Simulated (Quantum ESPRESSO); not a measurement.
# Simulated XPS, UPS and emission spectra of RbNO3, part 8 of 16

What would valence photoemission of RbNO3 look like, and what sets its shape?

Quantum ESPRESSO 7.5; DFT, PBEsol, plane waves, ultrasoft GBRV pseudopotentials, scalar-relativistic (the session's first sound run).

So far. Step 5 (The base run: bands): The path shows a direct gap of 3.02 eV (valence top at T, conduction bottom at T). Step 6 (With spin–orbit coupling: self-consistent run): The run ends at a pressure of -1.89 GPa, with forces up to 0.58 eV/Å.

## (9) With spin–orbit coupling: bands

Level of this step: DFT, PBEsol, plane waves, norm-conserving PseudoDojo pseudopotentials, with spin-orbit coupling (Quantum ESPRESSO).

The bands are solved at chosen points on the fixed potential.

bands.in

```
&control
  calculation = 'bands'
  prefix = 'pes'
  outdir = './tmp'
  pseudo_dir = './pp'
  verbosity = 'high'
/
&system
  ibrav = 0
  nat = 5
  ntyp = 3
  ecutwfc = 84.0
  ecutrho = 336.0
  occupations = 'smearing'
  nbnd = 60
  smearing = 'fd'
  degauss = 0.00147
  noncolin = .true.
  lspinorb = .true.
/
&electrons
  conv_thr = 3e-08
  mixing_beta = 0.5
  electron_maxstep = 120
  diago_full_acc = .true.
/
ATOMIC_SPECIES
Rb 85.4678 Rb.upf
O 15.9990 O.upf
N 14.0070 N.upf
CELL_PARAMETERS angstrom
 2.819723648 1.627968207 3.460266345
 -2.819723648 1.627968207 3.460266345
 0.000000000 -3.255936414 3.460266345
ATOMIC_POSITIONS crystal
Rb 0.505086000 0.505086000 0.505086000
O 0.095100000 0.095100000 0.705558000
O 0.705558000 0.095100000 0.095100000
O 0.095100000 0.705558000 0.095100000
N 0.966257000 0.966257000 0.966257000
K_POINTS crystal
87
 0.00000000 0.00000000 0.00000000 1
 0.04166667 0.04166667 0.04166667 1
 0.08333333 0.08333333 0.08333333 1
 0.12500000 0.12500000 0.12500000 1
 0.16666667 0.16666667 0.16666667 1
 0.20833333 0.20833333 0.20833333 1
 ! [... 79 more points ...]
 0.04166667 0.00000000 0.04166667 1
 0.00000000 0.00000000 0.00000000 1
```

Run with:

```sh
OMP_NUM_THREADS=1 mpirun -n 4 pw.x -nk 4 -in bands.in > bands.out
```

Output:

```text
[banner, memory and clock lines left out]
Program PWSCF v.7.5 starts

          URL

     Atomic positions and unit cell read from directory:
     ./tmp/pes.save/

     Message from routine setup:
     using ibrav=0 with symmetry is DISCOURAGED, use correct ibrav instead

     G-vector sticks info

     bravais-lattice index     =            0
     lattice parameter (alat)  =       8.9786  a.u.
     unit-cell volume          =     643.1464 (a.u.)^3
     number of atoms/cell      =            5
     number of atomic types    =            3
     number of electrons       =        32.00
     number of Kohn-Sham states=           60
     kinetic-energy cutoff     =      84.0000  Ry
     charge density cutoff     =     336.0000  Ry
     Exchange-correlation= PBESOL
                           (   1   4  10   8   0   0   0)
     Non magnetic calculation with spin-orbit

     celldm(1)=   8.978599  celldm(2)=   0.000000  celldm(3)=   0.000000
     celldm(4)=   0.000000  celldm(5)=   0.000000  celldm(6)=   0.000000

     crystal axes: (cart. coord. in units of alat)
               a(1) = (   0.593467   0.342639   0.728282 )
               a(2) = (  -0.593467   0.342639   0.728282 )
               a(3) = (   0.000000  -0.685277   0.728282 )

     reciprocal axes: (cart. coord. in units 2 pi/alat)
               b(1) = (  0.842506  0.486421  0.457698 )
               b(2) = ( -0.842506  0.486421  0.457698 )
               b(3) = (  0.000000 -0.972842  0.457698 )

     PseudoPot. # 1 for Rb read from file:
     ./pp/Rb.upf
     Pseudo is Norm-conserving + core correction, Zval =  9.0
     Generated using ONCVPSP code by D. R. Hamann
     Using radial grid of 2280 points, 10 beta functions with:
                l(1) =   0
                l(2) =   0
                l(3) =   1
                l(4) =   1
                l(5) =   1
                l(6) =   1
                l(7) =   2
                l(8) =   2
                l(9) =   2
               l(10) =   2

     PseudoPot. # 2 for O  read from file:
     ./pp/O.upf
     Pseudo is Norm-conserving + core correction, Zval =  6.0
     Generated using ONCVPSP code by D. R. Hamann
     Using radial grid of  936 points,  8 beta functions with:
                l(1) =   0
                l(2) =   0
                l(3) =   1
                l(4) =   1
                l(5) =   1
                l(6) =   1
                l(7) =   2
                l(8) =   2

     PseudoPot. # 3 for N  read from file:
     ./pp/N.upf
     Pseudo is Norm-conserving + core correction, Zval =  5.0
     Generated using ONCVPSP code by D. R. Hamann
     Using radial grid of 1070 points,  6 beta functions with:
                l(1) =   0
                l(2) =   0
                l(3) =   1
                l(4) =   1
                l(5) =   1
                l(6) =   1

     atomic species   valence    mass     pseudopotential
     Rb                9.00    85.46780     Rb( 1.00)
     O                 6.00    15.99900     O ( 1.00)
     N                 5.00    14.00700     N ( 1.00)

      6 Sym. Ops. (no inversion) found

                                    s                        frac. trans.

      isym =  1     identity

 cryst.   s( 1) = (     1          0          0      )
                  (     0          1          0      )
                  (     0          0          1      )

 cart.    s( 1) = (  1.0000000 -0.0000000  0.0000000 )
                  (  0.0000000  1.0000000  0.0000000 )
                  (  0.0000000  0.0000000  1.0000000 )

      isym =  2     120 deg rotation - cryst. axis [0,0,1]

 cryst.   s( 2) = (     0          1          0      )
                  (     0          0          1      )
                  (     1          0          0      )

 cart.    s( 2) = ( -0.5000000 -0.8660254  0.0000000 )
                  (  0.8660254 -0.5000000  0.0000000 )
                  (  0.0000000 -0.0000000  1.0000000 )

      isym =  3     120 deg rotation - cryst. axis [0,0,-1]

 cryst.   s( 3) = (     0          0          1      )
                  (     1          0          0      )
                  (     0          1          0      )

 cart.    s( 3) = ( -0.5000000  0.8660254 -0.0000000 )
                  ( -0.8660254 -0.5000000  0.0000000 )
                  ( -0.0000000  0.0000000  1.0000000 )

      isym =  4     inv. 180 deg rotation - cart. axis [1,0,0]

 cryst.   s( 4) = (     0          1          0      )
                  (     1          0          0      )
                  (     0          0          1      )

 cart.    s( 4) = ( -1.0000000 -0.0000000  0.0000000 )
                  ( -0.0000000  1.0000000  0.0000000 )
                  ( -0.0000000  0.0000000  1.0000000 )

      isym =  5     inv. 180 deg rotation - cryst. axis [0,1,0]

 cryst.   s( 5) = (     1          0          0      )
                  (     0          0          1      )
                  (     0          1          0      )

 cart.    s( 5) = (  0.5000000  0.8660254 -0.0000000 )
                  (  0.8660254 -0.5000000  0.0000000 )
                  (  0.0000000  0.0000000  1.0000000 )

      isym =  6     inv. 180 deg rotation - cryst. axis [1,1,0]

 cryst.   s( 6) = (     0          0          1      )
                  (     0          1          0      )
                  (     1          0          0      )

 cart.    s( 6) = (  0.5000000 -0.8660254  0.0000000 )
                  ( -0.8660254 -0.5000000  0.0000000 )
                  ( -0.0000000 -0.0000000  1.0000000 )

   Cartesian axes

     site n.     atom                  positions (alat units)
         1        Rb     tau(   1) = (   0.0000000  -0.0000000   1.1035358  )
         2        O      tau(   2) = (   0.0000000  -0.4183329   0.6523648  )
         3        O      tau(   3) = (   0.3622869   0.2091664   0.6523648  )
         4        O      tau(   4) = (  -0.3622869   0.2091664   0.6523648  )
         5        N      tau(   5) = (   0.0000000  -0.0000000   2.1111240  )

   Crystallographic axes

     site n.     atom                  positions (cryst. coord.)
         1        Rb     tau(   1) = (  0.5050860  0.5050860  0.5050860  )
         2        O      tau(   2) = (  0.0951000  0.0951000  0.7055580  )
         3        O      tau(   3) = (  0.7055580  0.0951000  0.0951000  )
         4        O      tau(   4) = (  0.0951000  0.7055580  0.0951000  )
         5        N      tau(   5) = (  0.9662570  0.9662570  0.9662570  )

     number of k points=    87  Fermi-Dirac smearing, width (Ry)=  0.0015
                       cart. coord. in units 2pi/alat
        k(    1) = (   0.0000000   0.0000000   0.0000000), wk =   0.0114943
        k(    2) = (   0.0000000   0.0000000   0.0572122), wk =   0.0114943
[...]
Dynamical RAM for           G-vectors:       4.34 MB

     Dynamical RAM for          h,s,v(r/c):       0.66 MB

     Dynamical RAM for          <psi|beta>:       0.22 MB

     Dynamical RAM for                 psi:      30.62 MB

     Dynamical RAM for                hpsi:      30.62 MB

     Dynamical RAM for      wfcinit/wfcrot:      23.05 MB

     The potential is recalculated from file :
     ./tmp/pes.save/charge-density

     Starting wfcs are   42 randomized atomic wfcs +   18 random wfcs

     Band Structure Calculation
     Davidson diagonalization with overlap

     Computing kpt #:     1  of    22 on this pool

     Computing kpt #:     2  of    22 on this pool

     Computing kpt #:     3  of    22 on this pool

     Computing kpt #:     4  of    22 on this pool

     Computing kpt #:     5  of    22 on this pool

     Computing kpt #:     6  of    22 on this pool

     Computing kpt #:     7  of    22 on this pool

     Computing kpt #:     8  of    22 on this pool

     Computing kpt #:     9  of    22 on this pool

     Computing kpt #:    10  of    22 on this pool

     Computing kpt #:    11  of    22 on this pool

     Computing kpt #:    12  of    22 on this pool

     Computing kpt #:    13  of    22 on this pool

     Computing kpt #:    14  of    22 on this pool

     Computing kpt #:    15  of    22 on this pool

     Computing kpt #:    16  of    22 on this pool

     Computing kpt #:    17  of    22 on this pool

     Computing kpt #:    18  of    22 on this pool

     Computing kpt #:    19  of    22 on this pool

     Computing kpt #:    20  of    22 on this pool

     Computing kpt #:    21  of    22 on this pool

     Computing kpt #:    22  of    22 on this pool

     ethr =  9.37E-11,  avg # of iterations = 33.2

     End of band structure calculation

          k = 0.0000 0.0000 0.0000 (  8371 PWs)   bands (ev):

   -23.9954 -23.9954 -22.9870 -22.9870 -18.4459 -18.4459 -18.4435 -18.4435
    -8.1077  -8.1077  -7.6619  -7.6619  -6.8500  -6.8500  -6.8302  -6.8302
    -6.0755  -6.0755  -5.6105  -5.6105  -5.6065  -5.6065  -0.4562  -0.4562
    -0.4263  -0.4263  -0.4099  -0.4099  -0.4062  -0.4062   1.4240   1.4240
     4.9260   4.9260   6.1667   6.1667   9.5283   9.5283   9.5292   9.5292
     9.8532   9.8532  10.9389  10.9389  11.9160  11.9160  11.9274  11.9274
    13.8586  13.8586  14.0776  14.0776  14.1463  14.1463  15.6286  15.6286
    15.6409  15.6409  15.7244  15.7244

          k = 0.0000 0.0000 0.0572 (  8368 PWs)   bands (ev):

   -23.9949 -23.9949 -22.9872 -22.9872 -18.4460 -18.4460 -18.4436 -18.4436
    -8.1166  -8.1166  -7.6589  -7.6589  -6.8549  -6.8548  -6.8269  -6.8269
    -6.0791  -6.0791  -5.6057  -5.6057  -5.6030  -5.6030  -0.4731  -0.4731
    -0.4553  -0.4468  -0.3904  -0.3904  -0.3831  -0.3745   1.4249   1.4249
     4.9041   4.9041   6.2184   6.2184   9.5467   9.5469   9.5476   9.5476
     9.7848   9.7848  10.9866  10.9866  11.9006  11.9017  11.9122  11.9122
    13.9017  13.9017  14.0813  14.0813  14.1500  14.1508  15.6327  15.6327
    15.6461  15.6461  15.7164  15.7175

          k = 0.0000-0.0000 0.1144 (  8377 PWs)   bands (ev):

   -23.9934 -23.9934 -22.9878 -22.9878 -18.4465 -18.4465 -18.4441 -18.4441
    -8.1415  -8.1415  -7.6517  -7.6517  -6.8688  -6.8686  -6.8172  -6.8172
[...]
15.6941  15.6957  15.7019  15.7019

          k = 0.0000 0.0000 0.1716 (  8362 PWs)   bands (ev):

[...]
15.6583  15.6594  15.8269  15.8269

          k =-0.0000-0.0000 0.2288 (  8347 PWs)   bands (ev):

[...]
15.6109  15.6111  16.0523  16.0523

          k =-0.0000-0.0000 0.2861 (  8368 PWs)   bands (ev):

[...]
15.5572  15.5591  15.8803  15.8803

          k = 0.0000 0.0000 0.3433 (  8356 PWs)   bands (ev):

[...]
15.4829  15.4829  15.5125  15.5156

          k = 0.0000 0.0000 0.4005 (  8335 PWs)   bands (ev):

[...]
15.4449  15.4449  15.4929  15.4962

          k =-0.0000 0.0000 0.4577 (  8383 PWs)   bands (ev):

[...]
15.4593  15.4593  15.5061  15.5087

          k = 0.0000-0.0000 0.5149 (  8374 PWs)   bands (ev):

[...]
15.5011  15.5011  15.5476  15.5489

          k =-0.0000 0.0000 0.5721 (  8380 PWs)   bands (ev):

[...]
15.5559  15.5559  15.6032  15.6033

          k = 0.0000 0.0000 0.6293 (  8371 PWs)   bands (ev):

[...]
15.6040  15.6040  15.6524  15.6527

          k = 0.0000 0.0000 0.6865 (  8360 PWs)   bands (ev):

[...]
15.6236  15.6236  15.6730  15.6730

          k = 0.0261 0.0000 0.6865 (  8368 PWs)   bands (ev):

[...]
15.6019  15.6082  15.6535  15.6538

          k = 0.0522 0.0000 0.6865 (  8366 PWs)   bands (ev):

[...]
15.5477  15.5603  15.6008  15.6028

          k = 0.0783 0.0000 0.6865 (  8368 PWs)   bands (ev):

[...]
15.4713  15.4892  15.5286  15.5324

          k = 0.1043 0.0000 0.6865 (  8370 PWs)   bands (ev):

[...]
k = 0.1304 0.0000 0.6865 (  8356 PWs)   bands (ev):

[...]
k = 0.1565 0.0000 0.6865 (  8366 PWs)   bands (ev):

[...]
k = 0.1826 0.0000 0.6865 (  8374 PWs)   bands (ev):

[...]
k = 0.2087 0.0000 0.6865 (  8356 PWs)   bands (ev):

[...]
k = 0.2348 0.0000 0.6865 (  8358 PWs)   bands (ev):

[...]
k = 0.3130-0.0000 0.6865 (  8380 PWs)   bands (ev):

[...]
k = 0.6860-0.2153 0.2288 (  8380 PWs)   bands (ev):

[...]
k = 0.6639-0.1771 0.2288 (  8390 PWs)   bands (ev):

[...]
k = 0.6419-0.1389 0.2288 (  8374 PWs)   bands (ev):

[...]
k = 0.6198-0.1007 0.2288 (  8358 PWs)   bands (ev):

[...]
k = 0.5977-0.0625 0.2288 (  8358 PWs)   bands (ev):

[...]
k = 0.5757-0.0243 0.2288 (  8354 PWs)   bands (ev):

[...]
k = 0.1755 0.1013 0.0954 (  8358 PWs)   bands (ev):

[...]
k = 0.1404 0.0811 0.0763 (  8365 PWs)   bands (ev):

[...]
k = 0.1053 0.0608 0.0572 (  8368 PWs)   bands (ev):

[...]
k = 0.0702 0.0405 0.0381 (  8370 PWs)   bands (ev):

[...]
15.6446  15.6493  16.0137  16.0269

          k = 0.0351 0.0203 0.0191 (  8360 PWs)   bands (ev):

[...]
15.6723  15.6743  15.8743  15.8847

          k = 0.0000 0.0000 0.0000 (  8371 PWs)   bands (ev):

[...]
15.6409  15.6409  15.7244  15.7244

          k = 0.0572-0.0000 0.0000 (  8369 PWs)   bands (ev):

[...]
15.6484  15.6556  15.9609  15.9747

          k = 0.1143 0.0000-0.0000 (  8365 PWs)   bands (ev):

[...]
15.5750  15.5871  16.0830  16.0936

          k = 0.1715 0.0000 0.0000 (  8361 PWs)   bands (ev):

[...]
15.4837  15.4993  16.0823  16.0903

          k = 0.2287 0.0000-0.0000 (  8345 PWs)   bands (ev):

[...]
15.4150  15.4352  16.0570  16.0638

          k = 0.2858 0.0000-0.0000 (  8351 PWs)   bands (ev):

[...]
12.6966  12.7155  13.5449  13.5625  14.0851  14.0897  14.9399  14.9527
    15.4619  15.4843  16.0237  16.0293

          k = 0.3430 0.0000 0.0000 (  8331 PWs)   bands (ev):

   -23.9755 -23.9755 -23.0048 -23.0048 -18.4561 -18.4540 -18.4474 -18.4452
    -8.2049  -8.1081  -7.7027  -7.5218  -6.9739  -6.9420  -6.7279  -6.6698
    -6.1483  -6.1431  -5.5845  -5.5768  -5.5370  -5.5283  -0.7509  -0.7442
    -0.4889  -0.4841  -0.3517  -0.3493  -0.2811  -0.2764   1.2431   1.2441
     4.9204   4.9208   7.2474   7.2522   9.3013   9.3043  10.0407  10.0473
    10.3645  10.3760  10.8779  10.8943  11.4970  11.4999  12.0684  12.0782
    12.6402  12.6571  13.3711  13.3899  14.1195  14.1211  14.8240  14.8327
[... further rows ...]
```

The job ended after 5.8 min (4 MPI ranks of Arm Neoverse V1, shared host; 23 min of CPU time).

This step gave:

| Quantity | Value |
| --- | --- |
| gap on the path | 2.993 eV |
| least direct gap on the path | 2.993 eV |
| valence top on path | 3.00e-4 eV |

The electronic bands at the labelled points (eV, zero at the valence-band maximum; v1 is the highest filled band, c1 the lowest empty one):

| point | v4 | v3 | v2 | v1 | c1 | c2 | c3 | c4 |
| --- | --- | --- | --- | --- | --- | --- | --- | --- |
| Γ | -1.88 | -1.88 | -0.05 | -0.05 | 3.45 | 3.45 | 4.69 | 4.69 |
| halfway | -1.69 | -1.68 | -0.03 | -0.03 | 3.12 | 3.12 | 6.01 | 6.01 |
| T | -1.61 | -1.61 | 0.00 | 0.00 | 2.99 | 2.99 | 6.91 | 6.91 |
| halfway | -1.62 | -1.62 | -0.04 | -0.04 | 3.08 | 3.08 | 6.99 | 6.99 |
| H2 | -1.64 | -1.64 | -0.14 | -0.14 | 3.25 | 3.26 | 7.08 | 7.09 |
| jump to H0 | -1.64 | -1.64 | -0.14 | -0.14 | 3.25 | 3.26 | 7.08 | 7.09 |
| halfway | -1.67 | -1.67 | -0.27 | -0.27 | 3.42 | 3.42 | 6.81 | 6.82 |
| L | -1.70 | -1.70 | -0.28 | -0.28 | 3.39 | 3.39 | 6.59 | 6.59 |
| halfway | -1.79 | -1.79 | -0.17 | -0.17 | 3.41 | 3.41 | 5.45 | 5.45 |
| Γ | -1.88 | -1.88 | -0.05 | -0.05 | 3.45 | 3.45 | 4.69 | 4.69 |
| halfway | -1.76 | -1.75 | -0.23 | -0.23 | 3.44 | 3.45 | 5.77 | 5.78 |
| S0 | -1.65 | -1.65 | -0.23 | -0.22 | 3.40 | 3.40 | 6.83 | 6.84 |
| jump to S2 | -1.65 | -1.65 | -0.23 | -0.22 | 3.40 | 3.40 | 6.83 | 6.84 |
| halfway | -1.64 | -1.64 | -0.20 | -0.20 | 3.39 | 3.39 | 6.84 | 6.85 |
| F | -1.64 | -1.64 | -0.19 | -0.19 | 3.39 | 3.39 | 6.84 | 6.84 |
| halfway | -1.75 | -1.75 | -0.14 | -0.14 | 3.35 | 3.35 | 5.80 | 5.81 |
| Γ | -1.88 | -1.88 | -0.05 | -0.05 | 3.45 | 3.45 | 4.69 | 4.69 |

The two runs compared:

| quantity | this run | base run | difference |
| --- | --- | --- | --- |
| gap on the path (eV) | 2.9932 | 3.0229 | -0.0297 |
| least direct gap on the path (eV) | 2.9932 | 3.0229 | -0.0297 |

On this path the gap is direct, 2.99 eV, with the valence top at T and the conduction bottom at T.

(Part 8 of 16 ends here.)

[Logs are printed without paths, hosts, clocks, repeated set-up lines and the standing remarks that a program may print on its own settings, such as how far it seeks lower states.]

[Hosts, paths, dates, database ids (printed as entryN), source tags and the programs' standing remarks are cut or masked in the printed files.]

[Maps of the electrostatic potential energy from the unnamed code leave out the sawtooth potential of an applied field or a dipole correction, so their vacuum need not be flat; work functions include it.]

[Peak lists hold at most the 14 tallest peaks of each spectrum; further lines can be left out.]
